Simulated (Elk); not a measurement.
## Which kernel shows the exciton? All-electron spectra of CaSe (Fm-3m)

Wanted: ε₂ and ε(0) of CaSe (Fm-3m) at five levels, with cost.

Method: PBE with a scissors shift, linear response and BSE, all-electron APW+lo, in Elk 11.2.3 (patched build).

The database entry behind the starting cell differs from later determinations by our own check (0.1 to 0.3 % short, probably kX units), so it need not match the best structure at ambient conditions.

### Step 1. The structure

Symmetry: Fm-3m, No. 225, cubic system. Conventional cell: a = 5.912 Å, b = 5.912 Å, c = 5.912 Å, α = 90.00°, β = 90.00°, γ = 90.00°. Nearest to Ca lie 6 Se at 2.96 Å. Se has 6 Ca at 2.96 Å nearest. Farther neighbours and most contacts between anions are not listed.

The cell and positions come from the Crystallography Open Database and are kept as given unless a step says otherwise.

### Step 2. Ground state

Contents of elk.in:

```
tasks
  0

xctype
  20

rgkmax
  8.5

gmaxvr
  18.0

lmaxapw
  10

lmaxo
  8

nxlo
  2

lorbcnd
  .true.

autolinengy
  .true.

tshift
  .false.

ngridk
  6 6 6

swidth
  0.0005

maxscl
  80

sppath
  './'

avec
  -0.0000000000 5.5860304244 5.5860304244
  5.5860304244 -0.0000000000 5.5860304244
  5.5860304244 5.5860304244 -0.0000000000

atoms
  2
  'Ca.in'
  1
  0.0000000000 0.0000000000 0.0000000000
  'Se.in'
  1
  0.5000000000 0.5000000000 0.5000000000
```

Run with:

```sh
$ OMP_NUM_THREADS=4 elk > log
```

Numbers of over 12 decimals in the logs are rounded to 6 here.

Log:

```text
┌─────────────────────────┐
│ Elk code version 11.2.3 │
└─────────────────────────┘

All units are atomic (Hartree, Bohr, etc.)

┌─────────────────────────────────────────────────┐
│ Ground-state run starting from atomic densities │
└─────────────────────────────────────────────────┘

Lattice vectors :
  -0.000000000       5.586030424       5.586030424
   5.586030424      -0.000000000       5.586030424
   5.586030424       5.586030424      -0.000000000

Reciprocal lattice vectors :
 -0.5624016367      0.5624016367      0.5624016367
  0.5624016367     -0.5624016367      0.5624016367
  0.5624016367      0.5624016367     -0.5624016367

Unit cell volume      :    348.6100362
Brillouin zone volume :   0.7115406548

Muffin-tin inner radius fraction :   0.1000000000E-01

Nuclei treated as point charges

Species : 1 (Ca)
 parameters loaded from : Ca.in
 name : calcium
 nuclear charge    :   -20.00000000
 electronic charge :    20.00000000
 atomic mass :    73057.72475
 muffin-tin radius :    2.400000000
 number of radial points in muffin-tin :    993
 inner part over the whole radius :   0.9970789793E-02
 number on inner part of muffin-tin    :    698
 approximate nuclear radius :   0.6614485811E-04
 number of mesh points to nuclear radius :    321
 atomic positions (lattice), magnetic fields (Cartesian) :
  1 :   0.00000000  0.00000000  0.00000000    0.00000000  0.00000000  0.00000000

Species : 2 (Se)
 parameters loaded from : Se.in
 name : selenium
 nuclear charge    :   -34.00000000
 electronic charge :    34.00000000
 atomic mass :    143935.2749
 muffin-tin radius :    2.400000000
 number of radial points in muffin-tin :    993
 inner part over the whole radius :   0.9976188588E-02
 number on inner part of muffin-tin    :    703
 approximate nuclear radius :   0.7785908700E-04
 number of mesh points to nuclear radius :    342
 atomic positions (lattice), magnetic fields (Cartesian) :
  1 :   0.50000000  0.50000000  0.50000000    0.00000000  0.00000000  0.00000000

Total number of atoms per unit cell :    2
Total muffin-tin volume :    115.8116716
 ratio of muffin-tin to unit cell volume :   0.3322098034

Spin treatment :
 spin-unpolarised

Number of Bravais lattice symmetries :   48
Number of crystal symmetries         :   48
Crystal has inversion symmetry
Real symmetric eigensolver will be used

k-point grid :      6     6     6
k-point offset :    0.000000000       0.000000000       0.000000000
k-point set is reduced with full crystal symmetry group
Total number of k-points :       16

Muffin-tin radius times maximum |G+k| :    8.500000000
 using average radius
Maximum |G+k| for APW functions       :    3.541666667
Maximum (1/2)|G+k|²                   :    6.271701389
Maximum |G| for potential and density :    18.00000000
Constant for pseudocharge density :   11
 order of it for each species :   18  18
[...]
└─────────────────┘

Energies :
 Fermi                       :     0.40038478562411E-01
 sum of occupied eigenvalues :     -1808.9413042321
 electron kinetic            :      3174.6178736846
 core electron kinetic       :      2921.2932211928
 Coulomb                     :     -6161.4903505603
 Coulomb potential           :     -4814.8814038238
 nuclear-nuclear             :     -385.60844893883
 electron-nuclear            :     -6744.0444034795
 Hartree                     :      968.16250185804
 Madelung                    :     -3754.0496486484
 xc potential                :     -168.67777409289
 exchange                    :     -121.85668800771
 correlation                 :     -2.489417
 electron entropic           :    -0.10209057037376E-11
 total energy                :     -3111.2185814470

Difference between fixed linearisation and Fermi energies (dlefe) :  -0.1307454752

Density of states at Fermi energy :   0.1998969568E-06
 (states/Hartree/unit cell)

Estimated indirect band gap :   0.8724447317E-01
 from k-point 1 to k-point 13
Estimated direct band gap   :   0.1203120246
 at k-point 13

Charges :
 core                        :    28.00000000
 valence                     :    26.00000000
 interstitial                :    3.189793889
 muffin-tins (core leakage)
  species : 1 (Ca)
   atom 1                    :    18.12673596     ( -0.1989668004E-06)
  species : 2 (Se)
   atom 1                    :    32.68347015     (  0.5842417090E-04)
 total in muffin-tins        :    50.81020611
 total calculated charge     :    53.99992045
 total charge                :    54.00000000
 error                       :   0.7955315986E-04

[... loops left out ...]

┌──────────────────┐
│ Loop number : 15 │
└──────────────────┘

Energies :
 Fermi                       :     0.159690
 sum of occupied eigenvalues :     -1802.2920192325
 electron kinetic            :      3174.0846132945
 core electron kinetic       :      2920.9271137495
 Coulomb                     :     -6160.5744088166
 Coulomb potential           :     -4814.8705249525
 nuclear-nuclear             :     -385.60844893883
 electron-nuclear            :     -6742.0572392347
 Hartree                     :      967.09127935699
 Madelung                    :     -3753.1391463403
 xc potential                :     -161.50610757443
 exchange                    :     -121.80598637632
 correlation                 :     -2.489802
 electron entropic           :    -0.10216157338097E-11
 total energy                :     -3110.7855835325

Difference between fixed linearisation and Fermi energies (dlefe) :  -0.1360449796

Density of states at Fermi energy :   0.1998969504E-06
 (states/Hartree/unit cell)

Estimated indirect band gap :   0.7438392408E-01
 from k-point 1 to k-point 13
Estimated direct band gap   :   0.1087382843
 at k-point 13

Charges :
 core                        :    28.00000000
 valence                     :    26.00000000
 interstitial                :    3.230434281
 muffin-tins (core leakage)
  species : 1 (Ca)
   atom 1                    :    18.16158971     ( -0.1987962168E-06)
  species : 2 (Se)
   atom 1                    :    32.60797601     (  0.5872827496E-04)
 total in muffin-tins        :    50.76956572
 total calculated charge     :    53.99992282
 total charge                :    54.00000000
 error                       :   0.7717983502E-04

┌──────────────────────────────┐
│ Self-consistent loop stopped │
└──────────────────────────────┘

Wrote STATE.OUT
```

It took 10 s on 4 threads of Arm Neoverse V1, shared host; peak memory 0.18 GiB.

Gap 2.02 eV, least direct gap 2.96 eV on this mesh.

### Step 3. TB09 potential

The TB09 potential is fitted to give wider gaps than a GGA at the cost of a density functional; the difference of the two least direct gaps sets the scissors shift.

elk.in, as its differences from that of step 2:

```diff
@@ -4,3 +4,3 @@
 xctype
-  20
+  100 208 12
 
@@ -18,9 +18,3 @@
 
-nxlo
-  2
-
 lorbcnd
-  .true.
-
-autolinengy
   .true.
@@ -37,3 +31,12 @@
 maxscl
-  80
+  35
+
+mixtype
+  3
+
+epspot
+  1.e-5
+
+epsengy
+  1.0
```

Run with:

```sh
$ OMP_NUM_THREADS=4 elk > log
```

Log:

```text
┌─────────────────────────┐
│ Elk code version 11.2.3 │
└─────────────────────────┘

All units are atomic (Hartree, Bohr, etc.)

┌─────────────────────────────────────────────────┐
│ Ground-state run starting from atomic densities │
└─────────────────────────────────────────────────┘

Lattice vectors :
  -0.000000000       5.586030424       5.586030424
   5.586030424      -0.000000000       5.586030424
   5.586030424       5.586030424      -0.000000000

Reciprocal lattice vectors :
 -0.5624016367      0.5624016367      0.5624016367
[...]
valence                     :    26.00000000
 interstitial                :    3.141543981
 muffin-tins (core leakage)
  species : 1 (Ca)
   atom 1                    :    18.15977660     ( -0.2007949327E-06)
  species : 2 (Se)
   atom 1                    :    32.69867942     (  0.5367290832E-04)
 total in muffin-tins        :    50.85845602
 total calculated charge     :    53.99992452
 total charge                :    54.00000000
 error                       :   0.7547544685E-04

Tran-Blaha '09 constant c :    1.247613825

┌──────────────────────────────┐
│ Self-consistent loop stopped │
└──────────────────────────────┘

Wrote STATE.OUT
[key lines of the parts left out:]
total energy                :     -2986.2685526355
```

The job ended after 41 s (4 threads; peak memory 0.2 GiB).

Gap 2.89 eV, least direct gap 3.74 eV on this mesh. The potential's own target was not met, but the gap had settled. The shift taken is 0.781 eV.

### Step 4. Shifted mesh for spectra

Spectra converge faster on a mesh shifted off the symmetry points, so the states are solved again there.

elk.in, as its differences from that of step 3:

```diff
@@ -4,3 +4,3 @@
 xctype
-  100 208 12
+  20
 
@@ -18,3 +18,9 @@
 
+nxlo
+  2
+
 lorbcnd
+  .true.
+
+autolinengy
   .true.
@@ -25,3 +31,3 @@
 ngridk
-  6 6 6
+  4 4 4
 
@@ -31,12 +37,9 @@
 maxscl
-  35
+  80
 
-mixtype
-  3
+vkloff
+  0.05 0.15 0.25
 
-epspot
-  1.e-5
-
-epsengy
-  1.0
+nempty
+  10
```

Run with:

```sh
$ OMP_NUM_THREADS=4 elk > log
```

Log:

```text
┌─────────────────────────┐
│ Elk code version 11.2.3 │
└─────────────────────────┘

All units are atomic (Hartree, Bohr, etc.)

┌─────────────────────────────────────────────────┐
│ Ground-state run starting from atomic densities │
└─────────────────────────────────────────────────┘

Lattice vectors :
  -0.000000000       5.586030424       5.586030424
   5.586030424      -0.000000000       5.586030424
   5.586030424       5.586030424      -0.000000000

Reciprocal lattice vectors :
 -0.5624016367      0.5624016367      0.5624016367
[...]
Charges :
 core                        :    28.00000000
 valence                     :    26.00000000
 interstitial                :    3.228866797
 muffin-tins (core leakage)
  species : 1 (Ca)
   atom 1                    :    18.16144449     ( -0.1987951386E-06)
  species : 2 (Se)
   atom 1                    :    32.60968872     (  0.5873873276E-04)
 total in muffin-tins        :    50.77113320
 total calculated charge     :    53.99992588
 total charge                :    54.00000000
 error                       :   0.7411781122E-04

┌──────────────────────────────┐
│ Self-consistent loop stopped │
└──────────────────────────────┘

Wrote STATE.OUT
[key lines of the parts left out:]
total energy                :     -3110.7852673697
```

It took 25 s on 4 threads; peak memory 0.19 GiB; 87 s of CPU time.

Gap 2.11 eV, least direct gap 3.00 eV on this mesh.

### Step 5. Independent particles

The simplest spectrum: a sum over transitions, no local fields.

elk.in, as its differences from that of step 4:

```diff
@@ -1,3 +1,4 @@
 tasks
-  0
+  120
+  121
 
@@ -33,8 +34,2 @@
 
-swidth
-  0.0005
-
-maxscl
-  80
-
 vkloff
@@ -44,2 +39,20 @@
   10
+
+swidth
+  0.00551
+
+scissor
+  0.02868
+
+gmaxrf
+  2.5
+
+wplot
+  254 100 0
+  0.0 0.4682
+
+optcomp
+  1 1
+  2 2
+  3 3
```

Run with:

```sh
$ OMP_NUM_THREADS=4 elk > log
```

Log:

```text
┌─────────────────────────────────┐
│ Elk code version 11.2.3 started │
└─────────────────────────────────┘

Info(readinput): the functional depends on the density's gradient
 muffin-tin radial points multiplied by    2.00000
 (not where nrmtscf is given)

┌────────────────────┐
│ Current task : 120 │
└────────────────────┘

Info(genpmat): 1 of 64 k-points
Info(genpmat): 4 of 64 k-points
[... further progress lines ...]

Info(writepmat):
 momentum matrix elements written to file PMAT.OUT

┌────────────────────┐
│ Current task : 121 │
└────────────────────┘
Info(dielectric): 1 of 64 k-points
Info(dielectric): 2 of 64 k-points
[... further progress lines ...]

Info(dielectric):
 dielectric tensor written to EPSILON_ij.OUT
 optical conductivity written to SIGMA_ij.OUT
 for components
  i = 1, j = 1
  i = 2, j = 2
  i = 3, j = 3

┌──────────────────┐
│ Elk code stopped │
└──────────────────┘
```

The job ended after 1.7 s (4 threads; peak memory 0.12 GiB).

ε(0) = 5.77, tallest peak 9.37 at 5.17 eV.

### Step 6. RPA with local fields

Local fields come in through the Hartree kernel.

elk.in, as its differences from that of step 5:

```diff
@@ -1,4 +1,3 @@
 tasks
-  120
-  121
+  320
 
@@ -47,3 +46,3 @@
 gmaxrf
-  2.5
+  1.5
 
@@ -57,2 +56,5 @@
   3 3
+
+fxctype
+  1
```

Run with:

```sh
$ OMP_NUM_THREADS=4 elk > log
```

Log:

```text
┌─────────────────────────────────┐
│ Elk code version 11.2.3 started │
└─────────────────────────────────┘

Info(readinput): the functional depends on the density's gradient
 muffin-tin radial points multiplied by    2.00000
 (not where nrmtscf is given)

┌────────────────────┐
│ Current task : 320 │
└────────────────────┘
Info(tddftlr): 1 of 64 k-points
Info(tddftlr): 2 of 64 k-points
[... further progress lines ...]

Info(tddftlr):
 Dielectric tensor written to EPSILON_TDDFT_ij.OUT
 Inverse written to EPSINV_TDDFT_ij.OUT
 Macroscopic part written to EPSM_TDDFT_ij.OUT
 for components
  i = 1, j = 1
  i = 2, j = 2
  i = 3, j = 3

 Faraday angle parameters Δδ and Δβ written to FARADAY.OUT
 MOKE Kerr angle written to KERR_TDDFT.OUT
 Magnetic linear dichroism (MLD) spectrum written to MLD.OUT

 Note that the q-vector is zero and therefore the head of the
 tensor is a 3 × 3 matrix and the wings are 3 × ngrf matrices

┌──────────────────┐
│ Elk code stopped │
└──────────────────┘
```

Run time: 5.1 s. Hardware: 4 threads; peak memory 0.14 GiB.

ε(0) = 5.12, tallest peak 7.60 at 5.17 eV.

### Step 7. Bootstrap kernel

The bootstrap kernel is long-ranged and tied to the screening, and can bind an exciton.

elk.in, as its differences from that of step 6:

```diff
@@ -58,3 +58,3 @@
 fxctype
-  1
+  210
```

Run with:

```sh
$ OMP_NUM_THREADS=4 elk > log
```

Log:

```text
┌─────────────────────────────────┐
│ Elk code version 11.2.3 started │
└─────────────────────────────────┘

Info(readinput): the functional depends on the density's gradient
 muffin-tin radial points multiplied by    2.00000
 (not where nrmtscf is given)

┌────────────────────┐
│ Current task : 320 │
└────────────────────┘
Info(tddftlr): 1 of 64 k-points
Info(tddftlr): 2 of 64 k-points
[... further progress lines ...]
Info(tddftlr): done 10 bootstrap iterations
 head of matrix v⁻¹⸍² f_xc v⁻¹⸍² :   0.1464414343
  multiplied by -4π gives α :   -1.840237337

Info(tddftlr):
 Dielectric tensor written to EPSILON_TDDFT_ij.OUT
 Inverse written to EPSINV_TDDFT_ij.OUT
 Macroscopic part written to EPSM_TDDFT_ij.OUT
 for components
  i = 1, j = 1
  i = 2, j = 2
  i = 3, j = 3

 Faraday angle parameters Δδ and Δβ written to FARADAY.OUT
 MOKE Kerr angle written to KERR_TDDFT.OUT
 Magnetic linear dichroism (MLD) spectrum written to MLD.OUT

 Note that the q-vector is zero and therefore the head of the
 tensor is a 3 × 3 matrix and the wings are 3 × ngrf matrices

┌──────────────────┐
│ Elk code stopped │
└──────────────────┘
```

The job ended after 5.1 s (4 threads; peak memory 0.14 GiB).

ε(0) = 5.74, tallest peak 10.3 at 5.12 eV.

### Step 8. Adiabatic LDA kernel

A local kernel lacks the 1/q² term that binds excitons in a solid.

elk.in, as its differences from that of step 7:

```diff
@@ -58,3 +58,3 @@
 fxctype
-  210
+  3
```

Run with:

```sh
$ OMP_NUM_THREADS=4 elk > log
```

Log:

```text
┌─────────────────────────────────┐
│ Elk code version 11.2.3 started │
└─────────────────────────────────┘

Info(readinput): the functional depends on the density's gradient
 muffin-tin radial points multiplied by    2.00000
 (not where nrmtscf is given)

┌────────────────────┐
│ Current task : 320 │
└────────────────────┘
Info(tddftlr): 1 of 64 k-points
Info(tddftlr): 2 of 64 k-points
[... further progress lines ...]

Info(tddftlr):
 Dielectric tensor written to EPSILON_TDDFT_ij.OUT
 Inverse written to EPSINV_TDDFT_ij.OUT
 Macroscopic part written to EPSM_TDDFT_ij.OUT
 for components
  i = 1, j = 1
  i = 2, j = 2
  i = 3, j = 3

 Faraday angle parameters Δδ and Δβ written to FARADAY.OUT
 MOKE Kerr angle written to KERR_TDDFT.OUT
 Magnetic linear dichroism (MLD) spectrum written to MLD.OUT

 Note that the q-vector is zero and therefore the head of the
 tensor is a 3 × 3 matrix and the wings are 3 × ngrf matrices

┌──────────────────┐
│ Elk code stopped │
└──────────────────┘
```

The job ended after 7 s (4 threads; peak memory 0.15 GiB; 21 s of CPU time).

ε(0) = 5.29, tallest peak 7.96 at 5.17 eV.

### Step 9. Inverse dielectric matrix

The static inverse dielectric matrix screens the electron-hole attraction in the next steps.

elk.in, as its differences from that of step 8:

```diff
@@ -1,3 +1,3 @@
 tasks
-  320
+  180
 
@@ -46,3 +46,3 @@
 gmaxrf
-  1.5
+  2.5
 
@@ -56,5 +56,2 @@
   3 3
-
-fxctype
-  3
```

Run with:

```sh
$ OMP_NUM_THREADS=4 elk > log
```

Log:

```text
┌─────────────────────────────────┐
│ Elk code version 11.2.3 started │
└─────────────────────────────────┘

Info(readinput): the functional depends on the density's gradient
 muffin-tin radial points multiplied by    2.00000
 (not where nrmtscf is given)

┌────────────────────┐
│ Current task : 180 │
└────────────────────┘

Info(epsinv): 1 of 8 q-points
Info(epsinv): 2 of 8 q-points
[... further progress lines ...]

Info(writeepsinv):
 inverse RPA dielectric function, ϵ⁻¹(G,G',q,w), written to EPSINV.OUT

┌──────────────────┐
│ Elk code stopped │
└──────────────────┘
```

Elapsed: 83 s, on 4 threads; peak memory 0.15 GiB; 5.4 min of CPU time.

### Step 10. BSE

Light makes an electron and a hole together. The Bethe-Salpeter equation adds their screened attraction and their exchange, in a window of bands around the gap.

elk.in, as its differences from that of step 9:

```diff
@@ -1,3 +1,5 @@
 tasks
-  180
+  185
+  186
+  187
 
@@ -57,2 +59,8 @@
 
+nvbse
+  3
+
+ncbse
+  3
+
 sppath
```

Run with:

```sh
$ OMP_NUM_THREADS=4 elk > log
```

Log:

```text
┌─────────────────────────────────┐
│ Elk code version 11.2.3 started │
└─────────────────────────────────┘

Info(readinput): the functional depends on the density's gradient
 muffin-tin radial points multiplied by    2.00000
 (not where nrmtscf is given)

┌────────────────────┐
│ Current task : 185 │
└────────────────────┘

Info(writehmlbse): setting up BSE Hamiltonian matrix
Info(hmlxbse): 1 of 64 k-points
Info(hmlxbse): 2 of 64 k-points
[... further progress lines ...]

Info(writehmlbse): BSE Hamiltonian matrix written to HMLBSE.OUT

┌────────────────────┐
│ Current task : 186 │
└────────────────────┘
Info(writeevbse): diagonalising the BSE Hamiltonian matrix

Info(writeevbse):
 BSE eigenvectors and eigenvalues written to EVBSE.OUT
 BSE eigenvalues written to EIGVAL_BSE.OUT

┌────────────────────┐
│ Current task : 187 │
└────────────────────┘

Info(dielectric_bse):
 dielectric tensor written to EPSILON_BSE_ij.OUT
 for components
  i = 1, j = 1
  i = 2, j = 2
  i = 3, j = 3

┌──────────────────┐
│ Elk code stopped │
└──────────────────┘
```

Run time: 46 s. Hardware: 4 threads; peak memory 0.17 GiB.

ε(0) = 4.89, tallest peak 10.1 at 3.76 eV; lowest state 3.271 eV.

The ε₂, BSE has structure finer than the step of the table below, so its rows give means over 0.5 eV, whole bins alone (the curve runs from 0 to 12.7 eV). Peaks (eV: height): 3.41: 9.64, 3.76: 10.1, 4.56: 8.44, 6.42: 5.35.

Broadening 0.15 eV; scissors 0.78 eV from TB09; shifted mesh; transition window only; mean of xx, yy and zz. Limits: finite bands, cutoff and mesh; coarse k mesh; exciton not shown settled in the k mesh. Table of ε₂, BSE by photon energy; means over each step:

```
photon energy (eV)  ε₂, BSE
               0.5   0.0329
               1.0   0.0729
               1.5    0.132
               2.0    0.243
               2.5    0.539
               3.0     2.58
               3.5     8.80
               4.0     6.87
               4.5     7.22
               5.0     6.54
               5.5     6.35
               6.0     4.48
               6.5     4.65
               7.0     3.16
               7.5     2.43
               8.0     1.08
               8.5    0.342
               9.0    0.154
               9.5   0.0939
              10.0   0.0669
              10.5   0.0508
              11.0   0.0401
              11.5   0.0325
              12.0   0.0268
```

(Continued in part 2 of 2.)

[Paths, hosts, dates, memory and timing lines, banners, echoed tables and standing remarks are left out of the program output.]

[Logs are printed without paths, hosts, clocks, repeated set-up lines and the standing remarks that a program may print on its own settings, such as how far it seeks lower states.]

[Runs of the session that timed out or met a known fault of the program may be left out.]

[Hosts, paths, dates, database ids (printed as entryN), source tags and the programs' standing remarks are cut or masked in the printed files.]
